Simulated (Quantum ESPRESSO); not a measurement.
# λ and ρ(T) of Cd (P6_3/mmc) from pw.x, ph.x and EPW, part 5 of 6

How strongly do phonons scatter the electrons of Cd (P6_3/mmc), and how dense must the meshes be?

Quantum ESPRESSO 7.5; DFT LDA, scalar-relativistic, plane waves, PseudoDojo 0.4.1 norm-conserving pseudopotentials.

So far, coupling constant λ: step 8 (coupling and Tc: fine k 16×16×8, q 8×8×4, width 0.15 eV, window 0.61 eV) 0.484; step 12 (coupling and Tc: fine k 26×26×12, q 13×13×6, width 0.1 eV, window 0.41 eV) 0.521. Also resistivity at 300 K (μΩ cm): step 9 (resistivity: fine k 20×20×8, q 10×10×4, adaptive width …) 18.6; step 10 (fine q mesh 16×16×8, fine mesh 16×16×8, window 0.05 eV) 14.7; step 11 (fine q mesh 13×13×6, fine mesh 26×26×12) 7.21.

## Step 13: Resistivity: fine k 32×32×14, q 16×16×7, adaptive width, window 0.32 eV

At these temperatures only states within a few k_B T of the Fermi level carry current, so the mesh must be dense; it is refined.

Input file bte-3.in:

```
--
&INPUTEPW
  prefix        = 'x'
  outdir        = './tmp'
  dvscf_dir     = './save'
  elph          = .true.
  etf_mem       = 1
  nbndsub       = 18
  bands_skipped = 'exclude_bands = 1-8'
  use_ws        = .true.
  vme           = 'wannier'
  asr_typ       = 'crystal'
  nk1           = 8
  nk2           = 8
  nk3           = 4
  nq1           = 4
  nq2           = 4
  nq3           = 2
  amass(1)      = 112.414
  epwwrite      = .false.
  epwread       = .true.
  wannierize    = .false.
  nkf1          = 32
  nkf2          = 32
  nkf3          = 14
  nqf1          = 16
  nqf2          = 16
  nqf3          = 7
  mp_mesh_k     = .true.
  scattering    = .true.
  iterative_bte = .true.
  epmatkqread   = .false.
  assume_metal  = .true.
  int_mob       = .false.
  carrier       = .false.
  ngaussw       = -99
  mob_maxiter   = 200
  broyden_beta  = 0.7
  fsthick       = 0.32
  degaussw      = 0.0
  nstemp        = 6
  temps         = 150 200 273 300 400 500
  restart       = .false.
  selecqread    = .false.
/
```

Started as:

```console
OMP_NUM_THREADS=1 mpirun -n 8 epw.x -nk 8 -in bte-3.in > bte-3.out
```

Output:

```text
[the first part of the log is left out]
     =============================================================================================
     Start solving iterative Boltzmann Transport Equation
     =============================================================================================
     Iteration number:         1
     =============================================================================================
       Temp     Fermi        DOS        Population SR                 Conductivity
        [K]      [eV]    [states/Ry] [carriers per cell]               [Ohm.cm]^-1
     =============================================================================================
      150.000  16.3667   0.10765E+01  -0.14710E-13    0.229624E+06    0.000000E+00    0.000000E+00
                                       0.00000E+00    0.152486E-12    0.229624E+06   -0.880085E-16
                                       0.00000E+00    0.000000E+00   -0.283818E-16    0.454278E+06
      200.000  16.3643   0.14390E+01  -0.70638E-14    0.156238E+06   -0.762431E-13    0.000000E+00
                                       0.88818E-15   -0.114665E-12    0.156238E+06    0.227806E-16
                                       0.00000E+00    0.000000E+00    0.227089E-15    0.308320E+06
      273.000  16.3617   0.32518E+01   0.47184E-14    0.110062E+06   -0.600340E-15    0.000000E+00
                                       0.00000E+00   -0.762431E-13    0.110062E+06    0.212083E-16
                                       0.00000E+00    0.000000E+00   -0.169202E-15    0.207693E+06
      300.000  16.3611   0.30756E+01  -0.33168E-14    0.100390E+06   -0.390221E-13    0.000000E+00
                                       0.00000E+00    0.774438E-13    0.100390E+06    0.739165E-16
                                       0.00000E+00    0.000000E+00   -0.188117E-15    0.185246E+06
      400.000  16.3593   0.33348E+01   0.16931E-14    0.781837E+05   -0.120068E-14    0.000000E+00
                                       0.00000E+00   -0.116466E-12    0.781837E+05    0.812738E-16
                                       0.00000E+00    0.000000E+00   -0.359857E-16    0.132368E+06
      500.000  16.3582   0.28041E+01   0.18041E-14    0.656805E+05   -0.240136E-14    0.000000E+00
                                       0.00000E+00    0.192109E-13    0.656805E+05   -0.209542E-15
                                       0.00000E+00    0.000000E+00    0.182466E-15    0.103080E+06
                                                      0.454278E+06    Max error
     [...]
     Iteration number:        17
     =============================================================================================
       Temp     Fermi        DOS        Population SR                 Conductivity
        [K]      [eV]    [states/Ry] [carriers per cell]               [Ohm.cm]^-1
     =============================================================================================
      150.000  16.3667   0.10765E+01   0.13323E-14    0.230609E+06    0.154888E-12    0.000000E+00
                                       0.00000E+00   -0.152486E-12    0.230609E+06   -0.733723E-16
                                       0.00000E+00    0.000000E+00   -0.552770E-15    0.469522E+06
      200.000  16.3643   0.14390E+01  -0.48989E-14    0.156969E+06   -0.774438E-13    0.000000E+00
                                       0.00000E+00    0.774438E-13    0.156969E+06    0.303679E-16
                                       0.00000E+00    0.000000E+00   -0.863122E-16    0.318920E+06
      273.000  16.3617   0.32518E+01  -0.28449E-14    0.110617E+06   -0.229930E-12    0.000000E+00
                                       0.00000E+00   -0.231131E-12    0.110617E+06    0.244949E-16
                                       0.00000E+00    0.000000E+00   -0.346702E-15    0.214679E+06
      300.000  16.3611   0.30756E+01  -0.70777E-15    0.100903E+06   -0.762431E-13    0.000000E+00
                                       0.00000E+00    0.154287E-12    0.100903E+06    0.766102E-16
                                       0.00000E+00    0.000000E+00   -0.337520E-15    0.191438E+06
      400.000  16.3593   0.33348E+01   0.12490E-14    0.786095E+05   -0.948536E-13    0.000000E+00
                                      -0.22204E-15   -0.948536E-13    0.786095E+05    0.834446E-16
                                       0.00000E+00    0.000000E+00   -0.124968E-15    0.136691E+06
      500.000  16.3582   0.28041E+01   0.61062E-15    0.660559E+05    0.168095E-13    0.000000E+00
                                       0.00000E+00    0.168095E-13    0.660559E+05   -0.207228E-15
                                       0.00000E+00    0.000000E+00    0.122131E-15    0.106412E+06
                                                      0.468572E-06    Max error
```

It took 5.2 min on 8 MPI ranks of Arm Neoverse V1, shared host; 42 min of CPU time.

This step gave:

```yaml
iterations: 17
resistivity_at_300_k: 8.348 μΩ cm
```

Resistivity, by row:

```csv
T (K),rho_xx (μΩ cm),rho_yy,rho_zz,"relaxation-time approximation, mean of the axes (μΩ cm)"
150,4.336,4.336,2.13,3.532
200,6.371,6.371,3.136,5.193
273,9.04,9.04,4.658,7.423
300,9.911,9.911,5.224,8.166
400,12.72,12.72,7.316,10.64
500,15.14,15.14,9.397,12.83
```

ρ(300 K) = 8.35 μΩ cm, mean of the axes, against 7.21 before (+16 %); the relaxation-time start gave 8.17. The largest adaptive width printed is 0.76 eV, against a window of 0.32 eV outside which no state is counted.

## Step 14: Coupling and Tc: fine k 26×26×12, q 13×13×6, width 0.05 eV, window 0.3 eV

The sum is repeated with other delta width and window to test it.

Input file a2f-3.in:

```
--
&INPUTEPW
  prefix           = 'x'
  outdir           = './tmp'
  dvscf_dir        = './save'
  elph             = .true.
  etf_mem          = 1
  nbndsub          = 18
  bands_skipped    = 'exclude_bands = 1-8'
  use_ws           = .true.
  vme              = 'wannier'
  asr_typ          = 'crystal'
  nk1              = 8
  nk2              = 8
  nk3              = 4
  nq1              = 4
  nq2              = 4
  nq3              = 2
  amass(1)         = 112.414
  epwwrite         = .false.
  epwread          = .true.
  wannierize       = .false.
  nkf1             = 26
  nkf2             = 26
  nkf3             = 12
  nqf1             = 13
  nqf2             = 13
  nqf3             = 6
  mp_mesh_k        = .true.
  ephwrite         = .true.
  eliashberg       = .true.
  liso             = .true.
  limag            = .true.
  tc_linear        = .true.
  tc_linear_solver = 'lapack'
  fsthick          = 0.3
  degaussw         = 0.05
  degaussq         = 0.5
  nqstep           = 500
  muc              = 0.13
  wscut            = 0.3
  nsiter           = 500
  nstemp           = 7
  temps            = 0.5 1.0 2.0 4.0 8.0 16.0 32.0
/
```

Started as:

```console
OMP_NUM_THREADS=1 mpirun -n 8 epw.x -nk 8 -in a2f-3.in > a2f-3.out
```

Output:

```text
[the first part of the log is left out]
            Electron smearing (eV) =    0.500000000000000D-01
                 Fermi window (eV) =    0.300000000000000D+00
     Finish writing .ephmat files
     ===================================================================
     Memory usage:  VmHWM =        86Mb
                   VmPeak =       562Mb
     ===================================================================
     Finish writing dos file x.dos
     Finish writing phdos files x.phdos and x.phdos_proj
     ===================================================================
     Solve isotropic Eliashberg equations
     ===================================================================
     Finish reading freq file
                  Fermi level (eV) =     1.6365197176E+01
     DOS(states/spin/eV/Unit Cell) =     3.7764048197E-01
            Electron smearing (eV) =     5.0000000000E-02
                 Fermi window (eV) =     3.0000000000E-01
     Nr irreducible k-points within the Fermi shell =        85 out of       490
           2 bands within the Fermi window
     Finish reading egnv file
     Max nr of q-points =       204
     Finish reading ikmap files
     Start reading .ephmat files
     Finish reading .ephmat files
     a2f file is not found to estimate initial gap: calculating a2f files
     Finish reading a2f file
     Electron-phonon coupling strength =    0.6107603
     Estimated Tc using McMillan expression =   1.3770 K for muc =   0.1300
     Estimated Tc using Allen-Dynes modified McMillan expression =   1.4166 K
     Estimated Tc using SISSO machine learning model =   1.3533 K
     Estimated w_log =   6.9090 meV
     Estimated BCS superconducting gap using McMillan Tc =   0.2088 meV
     WARNING WARNING WARNING
     The code may crash since tempsmax =   32.000 K is larger than McMillan Tc =     1.377 K
     Start: Solving (isotropic) linearized Eliashberg equation with solver = lapack
     For the first Temp.    0.50  K
       Total number of frequency points nsiw(     1) =   1108
       Cutoff frequency wscut =     0.3001
     Superconducting transition temp. Tc is the one which has Max. eigenvalue close to 1
      -----------------------------------------------------------------
             Temp.       Max.         nsiw     wscut    Nr. of iters
             (K)       eigenvalue    (itemp)   (eV)      to Converge
      -----------------------------------------------------------------
             0.50      1.6233389     1108      0.3001        1
             1.00      1.3056277      554      0.3002        1
             2.00      0.9941674      277      0.3005        1
             4.00      0.6938122      139      0.3021        1
             8.00      0.4161370       69      0.3010        1
            16.00      0.1930858       35      0.3075        1
            32.00      0.0609990       17      0.3032        1
      -----------------------------------------------------------------
     Finish: Solving (isotropic) linearized Eliashberg equation
```

Elapsed: 3 min, on 8 MPI ranks; 24 min of CPU time.

Numbers from this step:

```
coupling constant λ                  : 0.6108
log mean phonon energy ħω_log        : 6.909 meV
density of states at the Fermi level : 0.3776 states/eV a spin and cell
```

Table of a2F by phonon energy; read off at these points:

phonon energy (meV), a2F and a bar:
```
     0.50      0.000 
     1.00      0.009 #
     1.50      0.029 ###
     2.00      0.023 ##
     2.50      0.036 ###
     3.00      0.053 #####
     3.50      0.088 ########
     4.00      0.114 ###########
     4.50      0.116 ###########
     5.00      0.147 ##############
     5.50      0.207 ####################
     6.00      0.228 ######################
     6.40      0.228 ######################
     6.50      0.227 ######################
     7.00      0.216 #####################
     7.50      0.177 #################
     8.00      0.150 ##############
     8.50      0.174 #################
     9.00      0.178 #################
     9.19      0.179 #################
     9.50      0.172 ################
    10.00      0.132 #############
    10.50      0.131 ############
    11.00      0.140 #############
    11.50      0.121 ###########
    12.00      0.106 ##########
    12.50      0.111 ###########
    13.00      0.103 ##########
    13.50      0.100 ##########
    14.00      0.127 ############
    14.50      0.196 ###################
    15.00      0.281 ###########################
    15.50      0.315 ##############################
    15.70      0.316 ##############################
    16.00      0.312 ##############################
    16.50      0.267 #########################
    17.00      0.169 ################
    17.50      0.065 ######
    18.00      0.009 #
    18.50      0.000 
    19.00      0.000
```

λ = 0.611 and ħω_log = 6.91 meV, against 0.521 and 6.85 with fine k 26×26×12, q 13×13×6, width 0.1 eV (+17 % in λ). The eigenvalue passes 1 near 2.0 K.

## Step 15: Coupling and Tc: fine k 32×32×14, q 16×16×7, width 0.1 eV, window 0.41 eV

The sum is repeated with other meshes, delta width and window to test it.

a2f-4.in, as its differences from a2f-3.in of step 14:

```diff
@@ -22,8 +22,8 @@
   wannierize       = .false.
-  nkf1             = 26
-  nkf2             = 26
-  nkf3             = 12
-  nqf1             = 13
-  nqf2             = 13
-  nqf3             = 6
+  nkf1             = 32
+  nkf2             = 32
+  nkf3             = 14
+  nqf1             = 16
+  nqf2             = 16
+  nqf3             = 7
   mp_mesh_k        = .true.
@@ -35,4 +35,4 @@
   tc_linear_solver = 'lapack'
-  fsthick          = 0.3
-  degaussw         = 0.05
+  fsthick          = 0.41
+  degaussw         = 0.1
   degaussq         = 0.5
```

Started as:

```console
OMP_NUM_THREADS=1 mpirun -n 8 epw.x -nk 8 -in a2f-4.in > a2f-4.out
```

Output:

```text
[the first part of the log is left out]
            Electron smearing (eV) =    0.100000000000000D+00
                 Fermi window (eV) =    0.410000000000000D+00
     Finish writing .ephmat files
     ===================================================================
     Memory usage:  VmHWM =        88Mb
                   VmPeak =       563Mb
     ===================================================================
     Finish writing dos file x.dos
     Finish writing phdos files x.phdos and x.phdos_proj
     ===================================================================
     Solve isotropic Eliashberg equations
     ===================================================================
     Finish reading freq file
                  Fermi level (eV) =     1.6360111860E+01
     DOS(states/spin/eV/Unit Cell) =     3.3911658892E-01
            Electron smearing (eV) =     1.0000000000E-01
                 Fermi window (eV) =     4.1000000000E-01
     Nr irreducible k-points within the Fermi shell =       178 out of       816
           2 bands within the Fermi window
     Finish reading egnv file
     Max nr of q-points =       459
     Finish reading ikmap files
     Start reading .ephmat files
     Finish reading .ephmat files
     a2f file is not found to estimate initial gap: calculating a2f files
     Finish reading a2f file
     Electron-phonon coupling strength =    0.4923797
     Estimated Tc using McMillan expression =   0.5330 K for muc =   0.1300
     Estimated Tc using Allen-Dynes modified McMillan expression =   0.5440 K
     Estimated Tc using SISSO machine learning model =   0.5195 K
     Estimated w_log =   6.7631 meV
     Estimated BCS superconducting gap using McMillan Tc =   0.0808 meV
     WARNING WARNING WARNING
     The code may crash since tempsmax =   32.000 K is larger than McMillan Tc =     0.533 K
     Start: Solving (isotropic) linearized Eliashberg equation with solver = lapack
     For the first Temp.    0.50  K
       Total number of frequency points nsiw(     1) =   1108
       Cutoff frequency wscut =     0.3001
     Superconducting transition temp. Tc is the one which has Max. eigenvalue close to 1
      -----------------------------------------------------------------
             Temp.       Max.         nsiw     wscut    Nr. of iters
             (K)       eigenvalue    (itemp)   (eV)      to Converge
      -----------------------------------------------------------------
             0.50      1.2092986     1108      0.3001        1
             1.00      0.9715270      554      0.3002        1
             2.00      0.7391278      277      0.3005        1
             4.00      0.5161719      139      0.3021        1
             8.00      0.3109823       69      0.3010        1
            16.00      0.1463006       35      0.3075        1
            32.00      0.0472343       17      0.3032        1
      -----------------------------------------------------------------
     Finish: Solving (isotropic) linearized Eliashberg equation
```

Elapsed: 6 min, on 8 MPI ranks; 48 min of CPU time.

This step gave:

```yaml
coupling_constant_lambda: 0.4924
log_mean_phonon_energy_omega_log: 6.763 meV
density_of_states_at_the_fermi_level: 0.3391 states/eV a spin and cell
fermi_level_on_the_fine_mesh: 16.36 eV
```

Table of a2F by phonon energy; read off at these points:

```csv
phonon energy (meV),a2F
0.50,0.00185
1.00,0.0120
1.50,0.0161
2.00,0.0214
2.50,0.0399
3.00,0.0445
3.50,0.0593
4.00,0.0776
4.50,0.0935
5.00,0.113
5.50,0.136
6.00,0.176
6.50,0.212
6.58,0.213
7.00,0.191
7.50,0.163
8.00,0.137
8.50,0.121
9.00,0.113
9.50,0.116
10.00,0.124
10.50,0.114
11.00,0.107
11.50,0.107
12.00,0.0892
12.50,0.0729
13.00,0.0811
13.50,0.0844
14.00,0.101
14.50,0.175
15.00,0.224
15.50,0.239
15.91,0.256
16.00,0.256
16.50,0.214
17.00,0.134
17.50,0.0559
18.00,0.00947
18.50,4.2e-4
19.00,0
```

Tc lies where the eigenvalue is 1; mu* = 0.13. Eigenvalue against temperature:

```csv
T (K),largest eigenvalue of the linearised gap equation
0.5,1.209
1,0.9715
2,0.7391
4,0.5162
8,0.311
16,0.1463
32,0.04723
```

λ = 0.492 and ħω_log = 6.76 meV, against 0.611 and 6.91 with fine k 26×26×12, q 13×13×6, width 0.05 eV (-19 % in λ). The eigenvalue passes 1 near 0.92 K.

[end of part 5 of 6]

[The logs of pw.x and epw.x are selected lines.]

[Logs are printed without paths, hosts, clocks, repeated set-up lines and the standing remarks that a program may print on its own settings, such as how far it seeks lower states.]

[Hosts, paths, dates, database ids (printed as entryN), source tags and the programs' standing remarks are cut or masked in the printed files.]
